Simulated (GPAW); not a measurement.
## Collinear magnetic orders of BaCoS2 with GPAW

Wanted: the moments of BaCoS2 and the energy of each order that was tried.

Method: PBE with U = 3.5 eV on Co d; plane waves with GPAW's PAW setups, scalar-relativistic, in GPAW 26.7.0.

## 1. The starting structure

The structure is orthorhombic, space group Cmme (No. 67). Conventional cell: a = 6.441 Å, b = 6.493 Å, c = 8.941 Å, α = 90.00°, β = 90.00°, γ = 90.00°. Nearest to Ba lie 9 S at 3.12 to 3.54 Å and 1 Co at 3.53 Å. Co has 5 S at 2.29 to 2.43 Å nearest. Nearest to S lie 1 Co at 2.29 Å and 5 Ba at 3.12 to 3.27 Å. S has 4 Co at 2.43 Å and 4 Ba at 3.54 Å nearest. Farther neighbours and most contacts between anions are not listed.

## 2. Start 1: ferro ++

The parallel start comes first: it fits the smallest cell, keeps the most symmetry and shows whether parallel moments form. A Hubbard term is added for the open shell, at a value in common use.

File order1.py:

```python
import json
import numpy as np
from ase import Atoms
from ase.parallel import paropen, parprint
from gpaw import GPAW

atoms = Atoms(['Ba', 'Ba', 'Co', 'Co', 'S', 'S', 'S', 'S'],
    cell=[[3.22065, -3.2463, 0.0],
         [3.22065, 3.2463, 0.0],
         [0.0, 0.0, 8.9406]],
    scaled_positions=[[0.75, 0.25, 0.1981],
         [0.25, 0.75, 0.8019],
         [0.75, 0.25, 0.5932],
         [0.25, 0.75, 0.4068],
         [0.75, 0.25, 0.8496],
         [0.25, 0.75, 0.1504],
         [0.75, 0.75, 0.5],
         [0.25, 0.25, 0.5]],
    pbc=True,
    magmoms=[0.0, 0.0, 3.0, 3.0, 0.0, 0.0, 0.0, 0.0])
atoms.calc = GPAW(mode={'name': 'pw', 'ecut': 550},
    xc='PBE',
    kpts={'size': (6, 6, 6), 'gamma': True},
    occupations={'name': 'fermi-dirac', 'width': 0.05},
    convergence={'density': 1e-05, 'energy': 1e-05},
    maxiter=200,
    setups={'Co': ':d,3.5'},
    symmetry={'tolerance': 1e-4},
    txt='order1.txt')
e = atoms.get_potential_energy(force_consistent=True)
res = {'free_energy': e, 'energy_sigma0': atoms.get_potential_energy(), 'fermi_energy': atoms.calc.get_fermi_level()}
res['moments'] = atoms.get_magnetic_moments().tolist()
res['total'] = atoms.get_magnetic_moment()
parprint('site moments (muB):', np.round(res['moments'], 3))
parprint(f"total moment: {res['total']:.3f} muB")
parprint(f'free energy: {e:.6f} eV')
atoms.calc.write('order1.gpw')
with paropen('results.json', 'w') as f:
    json.dump(res, f)
```

On the command line:

```
$ OMP_NUM_THREADS=1 mpirun -n 4 gpaw python order1.py > order1.log
```

Numbers of over 12 decimals in the logs are rounded to 6 here.

Output:

```text
site moments (muB): [0.006 0.006 2.488 2.488 0.043 0.043 0.127 0.127]
total moment: 5.924 muB
free energy: -42.834547 eV

--- order1.txt ---
Input parameters:
  mode=PW(ecut=550),
  convergence={'density': 1e-05, 'energy': 1e-05},
  kpts=MonkhorstPack(size=(6, 6, 6), gamma=True),
  maxiter=200,
  occupations=Occupations(name='fermi-dirac', width=0.05),
  setups={'Co': ':d,3.5'},
  symmetry=Symmetry(tolerance=0.0001),
  xc=XC(name='PBE')

Diagonalizing LCAO Hamiltonian
Converting LCAO to pw mode

             Ba
           S

           Co
        S    Co S

             S
           Ba

Atoms  # Å, Bohr magnetons
|   | symbol |        x |         y |        z |    initial magnetic moments |
|---|--------|----------|-----------|----------|-----------------------------|
| 0 |     Ba | 3.220650 | -1.623150 | 1.771133 | ( 0.0000,  0.0000,  0.0000) |
| 1 |     Ba | 3.220650 |  1.623150 | 7.169467 | ( 0.0000,  0.0000,  0.0000) |
| 2 |     Co | 3.220650 | -1.623150 | 5.303564 | ( 0.0000,  0.0000,  3.0000) |
| 3 |     Co | 3.220650 |  1.623150 | 3.637036 | ( 0.0000,  0.0000,  3.0000) |
| 4 |      S | 3.220650 | -1.623150 | 7.595934 | ( 0.0000,  0.0000,  0.0000) |
| 5 |      S | 3.220650 |  1.623150 | 1.344666 | ( 0.0000,  0.0000,  0.0000) |
| 6 |      S | 4.830975 | -0.000000 | 4.470300 | ( 0.0000,  0.0000,  0.0000) |
| 7 |      S | 1.610325 |  0.000000 | 4.470300 | ( 0.0000,  0.0000,  0.0000) |

Unit cell  # Å
| periodic |        x |         y |        z |  lengths |    angles |
|----------|----------|-----------|----------|----------|-----------|
|      yes | 3.220650 | -3.246300 | 0.000000 | 4.572860 | 90.000000 |
|      yes | 3.220650 |  3.246300 | 0.000000 | 4.572860 | 90.000000 |
|      yes | 0.000000 |  0.000000 | 8.940600 | 8.940600 | 90.454505 |

Number of symmetries: 4

BZ-sampling:
  Number of BZ points: 216
  Number of IBZ points: 68

  Monkhorst-Pack size: [6, 6, 6]
  Monkhorst-Pack shift: [0.083333, 0.083333, 0.083333]

K-points  # in reciprocal-cell coordinates
|     |                                coordinates |     weight |
|-----|--------------------------------------------|------------|
|   0 | (  0.00000000,   0.00000000,   0.00000000) | 0.00462963 |
|   1 | (  0.00000000,   0.00000000,   0.16666667) | 0.00925926 |
|   2 | (  0.00000000,   0.00000000,   0.33333333) | 0.00925926 |
|   3 | (  0.00000000,   0.00000000,   0.50000000) | 0.00462963 |
|   4 | (  0.16666667,  -0.16666667,  -0.33333333) | 0.00925926 |
|   5 | (  0.16666667,  -0.16666667,  -0.16666667) | 0.00925926 |
|   6 | (  0.16666667,  -0.16666667,   0.00000000) | 0.00925926 |
|   7 | (  0.16666667,  -0.16666667,   0.16666667) | 0.00925926 |
|   8 | (  0.16666667,  -0.16666667,   0.33333333) | 0.00925926 |
|   9 | (  0.16666667,  -0.16666667,   0.50000000) | 0.00925926 |
| ... |                                            |            |
|  67 | (  0.50000000,   0.50000000,   0.50000000) | 0.00462963 |

Plane wave coefficients: 5522
Cutoff: 550.0 eV

Spin-components: 2 (collinear spins)
Bands:           44
Projectors:      44
Spin-degeneracy: 1
Datatype:        complex128

Parallelization:
  kpt:    4
  domain: 1
  band:   1

Density:
  Valence electrons: 62.0
  Components: 2
  Grid points: [25 25 49]
  Charge: 0.0  # |e|

Potential:
  Grid points: [25 25 49]

species:
  Ba:
    name:    Barium
    Z:       56.0
    valence: 10
    core:    46
    charge:  0.0  # [|e|]
    compensation charges:
      type: gauss
      rc: 0.37  # [Å]
      lmax: 2
    cutoffs:
      filter: 2.06  # [Å]
      core: 2.33  # [Å]
    projectors
    | kind |    occ | energy [eV] | rcut [Å] |
    |------|--------|-------------|----------|
    |   5s |  2.000 |     -33.644 |    1.164 |
    |   6s |  2.000 |      -3.229 |    1.164 |
    |   5p |  6.000 |     -18.744 |    1.164 |
    |    p |        |       0.000 |    1.164 |
    |    d |        |       0.000 |    1.164 |
    |    d |        |      27.211 |    1.164 |

    Using partial waves for Ba as LCAO basis

  Co:
    name:    Cobalt
    Z:       27.0
    valence: 9
    core:    18
    charge:  0.0  # [|e|]
    Hubbard: {U: 3.5,  # eV
              l: 2,
              scale: True}
    compensation charges:
      type: gauss
      rc: 0.32  # [Å]
      lmax: 2
    cutoffs:
      filter: 1.87  # [Å]
      core: 2.55  # [Å]
    projectors
    | kind |    occ | energy [eV] | rcut [Å] |
    |------|--------|-------------|----------|
    |   4s |  2.000 |      -5.469 |    1.005 |
    |   4p |  0.000 |      -1.277 |    1.058 |
    |   3d |  7.000 |      -8.205 |    1.005 |
    |    s |        |      21.742 |    1.005 |
    |    p |        |      25.934 |    1.058 |
    |    d |        |      19.007 |    1.005 |

    Using partial waves for Co as LCAO basis

  S:
    name:    Sulfur
    Z:       16.0
    valence: 6
    core:    10
    charge:  0.0  # [|e|]
    compensation charges:
      type: gauss
      rc: 0.24  # [Å]
      lmax: 2
    cutoffs:
      filter: 1.77  # [Å]
      core: 1.66  # [Å]
    projectors
    | kind |    occ | energy [eV] | rcut [Å] |
    |------|--------|-------------|----------|
    |   3s |  2.000 |     -17.254 |    0.974 |
    |   3p |  4.000 |      -7.008 |    0.979 |
    |    s |        |       9.957 |    0.974 |
    |    p |        |      20.203 |    0.979 |
    |    d |        |       0.000 |    0.900 |

    Using partial waves for S as LCAO basis

Reference energy: -561791.584424  # eV

eigensolver:
  PPCG
  Converge bands: occupied
  niter=2

density mixing:
  MSR1-Mixer
  Pratt-step length: 0.05
  Maximum mixing coefficient: 0.75
  Old densities: 10
  SVD Regularization: 0.005
  Good broyden scale: 1.0
  Trust region scale: 1.0
  Backstep threshold: 4.0
  History deletion threshold: 6.0
  Fourier metric: weight=20.0, sigma=0.015

occupation numbers:
  Fermi-Dirac:
    width: 0.0500  # eV

poisson solver:
  ecut: 4400.0  # eV

xc functional:
  name: PBE with 2 nearest neighbor stencil

convergence criteria:
- Maximum integral of absolute [dens]ity change: 1e-05 electrons / valence electron
- Maximum [total energy] change in last 3 cyles: 1e-05 eV / valence electron
- Maximum integral of absolute [eigenst]ate change: 4e-08 eV^2 / valence electron
maximum number of iterations: 200

SCF iterations
|iter     |      energy | eigst |  dens |  magmom |
|---------|-------------|-------|-------|---------|
|iter:   1|       0s |  -40.616163 | +0.17 |       |  +6.0236|
|iter:   2|      25s |  -40.701922 | -1.12 | -0.99 |  +5.9843|
|iter:   3|      52s |  -40.595424 | -1.78 | -1.07 |  +5.8591|
|iter:   4|      78s |  -40.879094 | -2.31 | -1.19 |  +5.7839|
|iter:   5|     106s |  -41.466827 | -2.14 | -1.32 |  +5.6733|
|iter:   6|     133s |  -41.827748 | -2.37 | -1.61 |  +5.5036|
|iter:   7|     159s |  -41.990965 | -2.53 | -1.87 |  +5.3168|
|iter:   8|     185s |  -42.048906 | -2.94 | -2.18 |  +5.2073|
|iter:   9|     210s |  -42.264181 | -2.43 | -2.20 |  +5.1254|
|iter:  10|     237s |  -42.223773 | -2.70 | -2.00 |  +5.2363|
|iter:  11|     265s |  -42.433949 | -2.53 | -2.07 |  +5.3511|
|iter:  12|     293s |  -42.556530 | -2.61 | -2.06 |  +5.5750|
|iter:  13|     319s |  -42.726239 | -2.28 | -2.14 |  +5.8329|
|iter:  14|     344s |  -42.714499 | -2.82 | -2.21 |  +5.7039|
|iter:  15|     371s |  -42.559230 | -2.58 | -2.18 |  +5.6721|
|iter:  16|     396s |  -42.704724 | -2.47 | -2.09 |  +5.8129|
|iter:  17|     423s |  -42.815212 | -2.23 | -2.40 |  +6.0955|
|iter:  18|     450s |  -42.800372 | -2.60 | -2.24 |  +6.1590|
|iter:  19|     476s |  -42.804823 | -2.19 | -2.07 |  +5.8895|
|iter:  20|     502s |  -42.775390 | -3.18 | -2.48 |  +5.7440|
|iter:  21|     528s |  -42.817576 | -2.63 | -2.24 |  +5.9567|
|iter:  22|     554s |  -42.827163 | -3.34 | -2.68 |  +5.9190|
|iter:  23|     579s |  -42.830835 | -3.58 | -2.96 |  +5.9392|
|iter:  24|     605s |  -42.831654 | -4.21 | -3.11 |  +5.9286|
|iter:  25|     630s |  -42.831767 | -4.88 | -3.42 |  +5.9231|
|iter:  26|     656s |  -42.831775c| -6.02 | -3.89 |  +5.9240|
|iter:  27|     681s |  -42.831776c| -7.02 | -4.26 |  +5.9242|
|iter:  28|     695s |  -42.831776c| -7.50c| -4.67 |  +5.9244|
|iter:  29|     707s |  -42.831775c| -7.92c| -5.16c|  +5.9242|

Converged in 29 steps
Energy contributions relative to reference atoms: (reference = -561791.584424)

Energy contributions:
  Kinetic:          89.486630
  Coulomb:         -75.951568
  Zero:             -0.067356
  External:          0.000000
  Xc:              -56.296709
  Entropy:          -0.005543
  Spinorbit:         0.000000
  ----------------------------
  Free energy:     -42.834547
  Extrapolated:    -42.831775

dipole moment: (-0.000003, 0.000000, -0.000004)  # |e|*Ang

Total magnetic moment: (0.000000, 0.000000, 5.924242)

Local magnetic moments
|        x |        y |        z |
|----------|----------|----------|
| 0.000000 | 0.000000 | 0.005589 |  # Ba   0
| 0.000000 | 0.000000 | 0.005589 |  # Ba   1
| 0.000000 | 0.000000 | 2.488038 |  # Co   2
| 0.000000 | 0.000000 | 2.488038 |  # Co   3
| 0.000000 | 0.000000 | 0.043482 |  # S    4
| 0.000000 | 0.000000 | 0.043482 |  # S    5
| 0.000000 | 0.000000 | 0.127117 |  # S    6
| 0.000000 | 0.000000 | 0.127117 |  # S    7

Fermi level: 7.498
Eigenvalues  # (at kpt = [0.000, 0.000, 0.000])
| band index |      eig [eV] | occ [0-1] |      eig [eV] | occ [0-1] |
|------------|---------------|-----------|---------------|-----------|
|          0 |       -20.486 |     1.000 |       -20.479 |     1.000 |
|        ... |               |           |               |           |
|         23 |         3.060 |     1.000 |         5.370 |     1.000 |
|         24 |         3.596 |     1.000 |         5.400 |     1.000 |
|         25 |         4.176 |     1.000 |         5.407 |     1.000 |
|         26 |         5.191 |     1.000 |         5.778 |     1.000 |
|         27 |         5.261 |     1.000 |         6.858 |     1.000 |
|         28 |         5.304 |     1.000 |         7.907 |     0.000 |
|         29 |         5.428 |     1.000 |         8.325 |     0.000 |
|         30 |         5.530 |     1.000 |         8.351 |     0.000 |
|         31 |         6.227 |     1.000 |         8.385 |     0.000 |
|         32 |         6.355 |     1.000 |         8.767 |     0.000 |
|         33 |         6.451 |     1.000 |         8.910 |     0.000 |
|         34 |         7.906 |     0.000 |         9.001 |     0.000 |
|         35 |         8.356 |     0.000 |         9.611 |     0.000 |
|         36 |         9.730 |     0.000 |         9.894 |     0.000 |
|         37 |         9.860 |     0.000 |        10.019 |     0.000 |
|         38 |        10.510 |     0.000 |        10.471 |     0.000 |
|        ... |               |           |               |           |
|         43 |        11.274 |     0.000 |        11.631 |     0.000 |

No gap
No difference between direct/indirect transitions
```

The job ended after 13 min (4 MPI ranks of Intel Xeon at 2.50GHz (Skylake/Cascade Lake), shared host; peak memory 1.6 GiB).

Spin moment in the augmentation sphere by atom:

```tsv
atom	spin moment in the augmentation sphere (μB)
Ba1	0.01
Ba2	0.01
Co3	2.49
Co4	2.49
S5	0.04
S6	0.04
S7	0.13
S8	0.13
```

Read from the output:

* magnetization: 5.924 μB
* final state: ferromagnetic

After 29 cycles the largest moment stands at 2.49 μB.

[end of part 1 of 2]

[Logs and program files are shortened in this print: banners, set-up blocks, solver, clock and traceback lines can be left out without a mark of their own.]

[Logs are printed without paths, hosts, clocks, repeated set-up lines and the standing remarks that a program may print on its own settings, such as how far it seeks lower states.]

[Hosts, paths, dates, database ids (printed as entryN), source tags and the programs' standing remarks are cut or masked in the printed files.]

[Where a cell is said to come from a database of computed structures, the database is the Materials Project.]
